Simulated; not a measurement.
# BP (F-43m):B_P, thermodynamic levels from a 54-atom cell, part 2 of 2

Wanted: the transition levels of a antisite in BP (F-43m), from a cell of 54 host atoms with 1 P taken out and 1 B put in.

Place-levels on r2SCAN runs: charge-transition levels and formation energies with image-charge correction and potential alignment at the atomic sites.

So far. Step 3 (place-levels, r2SCAN): Under r2SCAN the gap is 1.41 eV, (+2/0) -0.10 (outside the gap) (with band filling), (0/−1) 0.21, (−1/−2) 0.70 eV.

## 4. Levels against the band edges, PBEsol

Level of this step: place-levels on PBEsol runs: charge-transition levels and formation energies with image-charge correction and potential alignment at the atomic sites.

PBEsol on the same structure is run to see how far the result rests on the functional, though not on the errors that semilocal functionals share.

qm2.pbesol/input.yaml

```yaml
crystal:
  checkpoint: "../qm2.relax.run"
  host: checkpoint
total_charge: -2
basis:
  ecutwfc: 420
  xc_grid: 2
hamiltonian:
  xc: pbesol
kpoints:
  mp_grid: { grid: [2, 2, 2], shift: [0.5, 0.5, 0.5] }
scf:
  occupations: { method: fermi_dirac, width: 0.01 }
  max_iter: 60
output:
  forces: true
  eigenvalues: true
  charged_corrections:
    epsilon: 9.31
    static_epsilon: 9.42
    defect_position: [0.25, 0.583333, 0.583333]
checkpoint:
  write: "../qm2.pbesol.run"
  compress: false
  write_wavefunctions: false
  write_every: 100000
```

Run time: 22 s. Hardware: 4 threads of Arm Neoverse V1, shared host; peak memory 2.1 GiB; 87 s of CPU time.

levels.pbesol.yaml

```yaml
host:
  run: host.pbesol.run
states: [qm2.pbesol.run, qm1_M1.pbesol.run, q0.pbesol.run, qp2.pbesol.run, q0_M2.pbesol.run, qp2_M2.pbesol.run]
geometry_from:
  qm2.pbesol.run: qm2.relax.run
  qm1_M1.pbesol.run: qm1_M1.relax.run
  q0.pbesol.run: q0.relax.run
  qp2.pbesol.run: qp2.relax.run
  q0_M2.pbesol.run: q0_M2.relax.run
  qp2_M2.pbesol.run: qp2_M2.relax.run
  host.pbesol.run: host.relax.run
chemical_potentials:
  P:
    energy: -740.035931
    dataset: <sha256 of the dataset>
  B:
    energy: -152.668189
    dataset: "<sha256 of the dataset>"
```

Started as:

```console
> dft place-levels levels.pbesol.yaml -- --threads 4 --pin off --max-ram 7536MiB
```

Numbers of over 12 decimals in the logs are rounded to 6 here.

The log of the run:

```text
[...]
(0/-1) 0.255 eV above the valence edge, 0.873 eV under the conduction edge
(-1/-2) 0.708 eV above the valence edge, 0.420 eV under the conduction edge
formation energy of charge +2: +3.598 eV with the Fermi level at the valence edge
formation energy of charge 0: +3.337 eV with the Fermi level at the valence edge
formation energy of charge -1: +3.592 eV with the Fermi level at the valence edge
formation energy of charge -2: +4.300 eV with the Fermi level at the valence edge
  edges by pbesol, gap 1.128 eV; the host is sampled to repeats of 19.25 Å
[... the lines on each state left out ...]
```

Wall time 0.35 s (4 threads).

Under PBEsol the gap is 1.13 eV, (+2/0) -0.13 (outside the gap) (with band filling), (0/−1) 0.25, (−1/−2) 0.71 eV; the stage before (r2SCAN) gave a gap of 1.41 eV and levels within 0.04 eV of these.

## 5. Another choice

A choice is tested by changing it alone.

levels.try0.yaml is levels.point.yaml with these lines changed:

```diff
-epsilon: 9.31
-static_epsilon: 9.42
+epsilon: 500.0
+static_epsilon: 500.0
```

Started as:

```console
> dft place-levels levels.try0.yaml -- --threads 4 --pin off --max-ram 7536MiB
```

The log of the run:

```text
(+2/0) 0.000 eV above the valence edge (-0.245 eV without the band-filling correction), 1.408 eV under the conduction edge
(0/-1) 0.042 eV above the valence edge, 1.367 eV under the conduction edge
(-1/-2) 0.192 eV above the valence edge, 1.216 eV under the conduction edge
formation energy of charge +2: +3.576 eV with the Fermi level at the valence edge
formation energy of charge 0: +3.576 eV with the Fermi level at the valence edge
formation energy of charge -1: +3.618 eV with the Fermi level at the valence edge
formation energy of charge -2: +3.810 eV with the Fermi level at the valence edge
vertical -1 to 0: no energy, since no alignment is typed
vertical +2 to 0: no energy, since no alignment is typed
  edges by r2scan, gap 1.408 eV; the host is sampled to repeats of 19.25 Å
[... the lines on each state left out ...]
```

Elapsed: 0.48 s, on 4 threads of Arm Neoverse V1, shared host.

The change: a very large dielectric constant, which removes the point-charge term and changes the alignment.

Levels in eV above the valence top; the changed ones are not the defect's:

```tsv
	gap (eV)	(+2/0)	(0/−1)	(−1/−2)
changed	1.41	0.00	0.04	0.19
as set up	1.41	-0.10	0.21	0.70
```

The largest shift is 0.51 eV, band-filling terms included.

## 6. What a wrong or other choice does

The levels are placed again with one choice changed, to see how much they rest on it.

levels.try1.yaml is levels.point.yaml with these lines changed:

```diff
-epsilon: 9.31
-static_epsilon: 9.42
+epsilon: 1.0001
+static_epsilon: 1.0001
```

Started as:

```console
> dft place-levels levels.try1.yaml -- --threads 4 --pin off --max-ram 7536MiB
```

The log of the run:

```text
[...]
(0/-1) 1.482 eV above the valence edge (+1.658 eV without the band-filling correction), in the conduction band; not on the lower envelope
[...]
formation energy of charge +2: +3.769 eV with the Fermi level at the valence edge
formation energy of charge 0: +3.576 eV with the Fermi level at the valence edge
formation energy of charge -1: +5.058 eV with the Fermi level at the valence edge
formation energy of charge -2: +6.467 eV with the Fermi level at the valence edge
vertical -1 to 0: no energy, since no alignment is typed
vertical +2 to 0: no energy, since no alignment is typed
  edges by r2scan, gap 1.408 eV; the host is sampled to repeats of 19.25 Å
[... the lines on each state left out ...]
```

Wall time 0.48 s (4 threads of Arm Neoverse V1, shared host).

The change: no screening of the image charge.

Levels in eV above the valence top; the changed ones are not the defect's:

```tsv
	gap (eV)	(+2/0)	(0/−1)	(−1/−2)
changed	1.41	-0.10	1.48	1.41
as set up	1.41	-0.10	0.21	0.70
```

The largest shift is 1.27 eV, band-filling terms included.

## 7. Cost and result

Levels between neighbouring charges, in eV above each run's own valence top:

```tsv
	gap (eV)	(+2/0)	(0/−1)	(−1/−2)	CPU time a state at this stage (restarts are quicker than cold starts)
r2SCAN, 2×2×2 shifted mesh	1.41	-0.10	0.21	0.70	3.2 min
PBEsol on r2SCAN structures, 2×2×2 shifted mesh	1.13	-0.13	0.25	0.71	2.8 min
```

## 8. Summary of results

```
gap of the host                                                          : 1.41 eV (r2SCAN)
level (plus 2/0)                                                         : 0.10 eV below the valence top (-0.58 eV above the valence top without the band-filling term)
level (0/minus 1)                                                        : 0.21 eV above the valence top
level (minus 1/minus 2)                                                  : 0.70 eV above the valence top
lowest of the charges placed, just above the valence top (0.02 eV)       : 0
lowest of the charges placed, just below the conduction bottom (0.02 eV) : −2
lowest formation energy at mid-gap of the charges run, B-rich            : 2.11 eV
lowest formation energy at mid-gap of the charges run, P-rich            : 4.05 eV
```

In words: Of the charges placed (−2, −1, 0 and +2), the lowest changes at 0.21 eV (0/−1) and 0.70 eV (−1/−2) above the valence top, in a gap of 1.41 eV. (0/−1) and (−1/−2) lie nearer to a band edge than the share of the finite-size correction in them (0.49 and 0.85 eV), and that correction holds for a localised charge alone. Charge +1 is missing from the list. Charges below −2 were not placed, so these runs say nothing of levels that involve them. States placed: +2 at 0 μB and 2 μB; 0 at 0 μB and 2 μB; −1 at 1 μB; −2 at 0 μB. Other spin states or structures, where not listed, weren't placed. The program finds carriers beyond a band edge of the host and adds a band-filling term at charge +2 (-0.97 eV); steps to such a charge show no bound level, and a defect level inside a band would be read the same way. Charge +1 was tried but is not among the states placed, since no run of it finished at this stage. The program doubts the alignment of potentials for at least one state, a sign that the cell is small. Keep in mind: r2SCAN makes the gap too small and tends to spread out bound carriers.

[Logs are printed without paths, hosts, clocks, repeated set-up lines and the standing remarks that a program may print on its own settings, such as how far it seeks lower states.]

[Hosts, paths, dates, database ids (printed as entryN), source tags and the programs' standing remarks are cut or masked in the printed files.]

[Where a table of states has a column of steps, it counts the stored structures, which are thinned; the runs took as many ionic steps or more.]

[A defect's name tells the site on which it was built; relaxed atoms can leave that site.]

[For some hosts the program warned that the k-mesh of the response run may be too coarse for force constants and the static dielectric constant; such warnings are not shown here.]
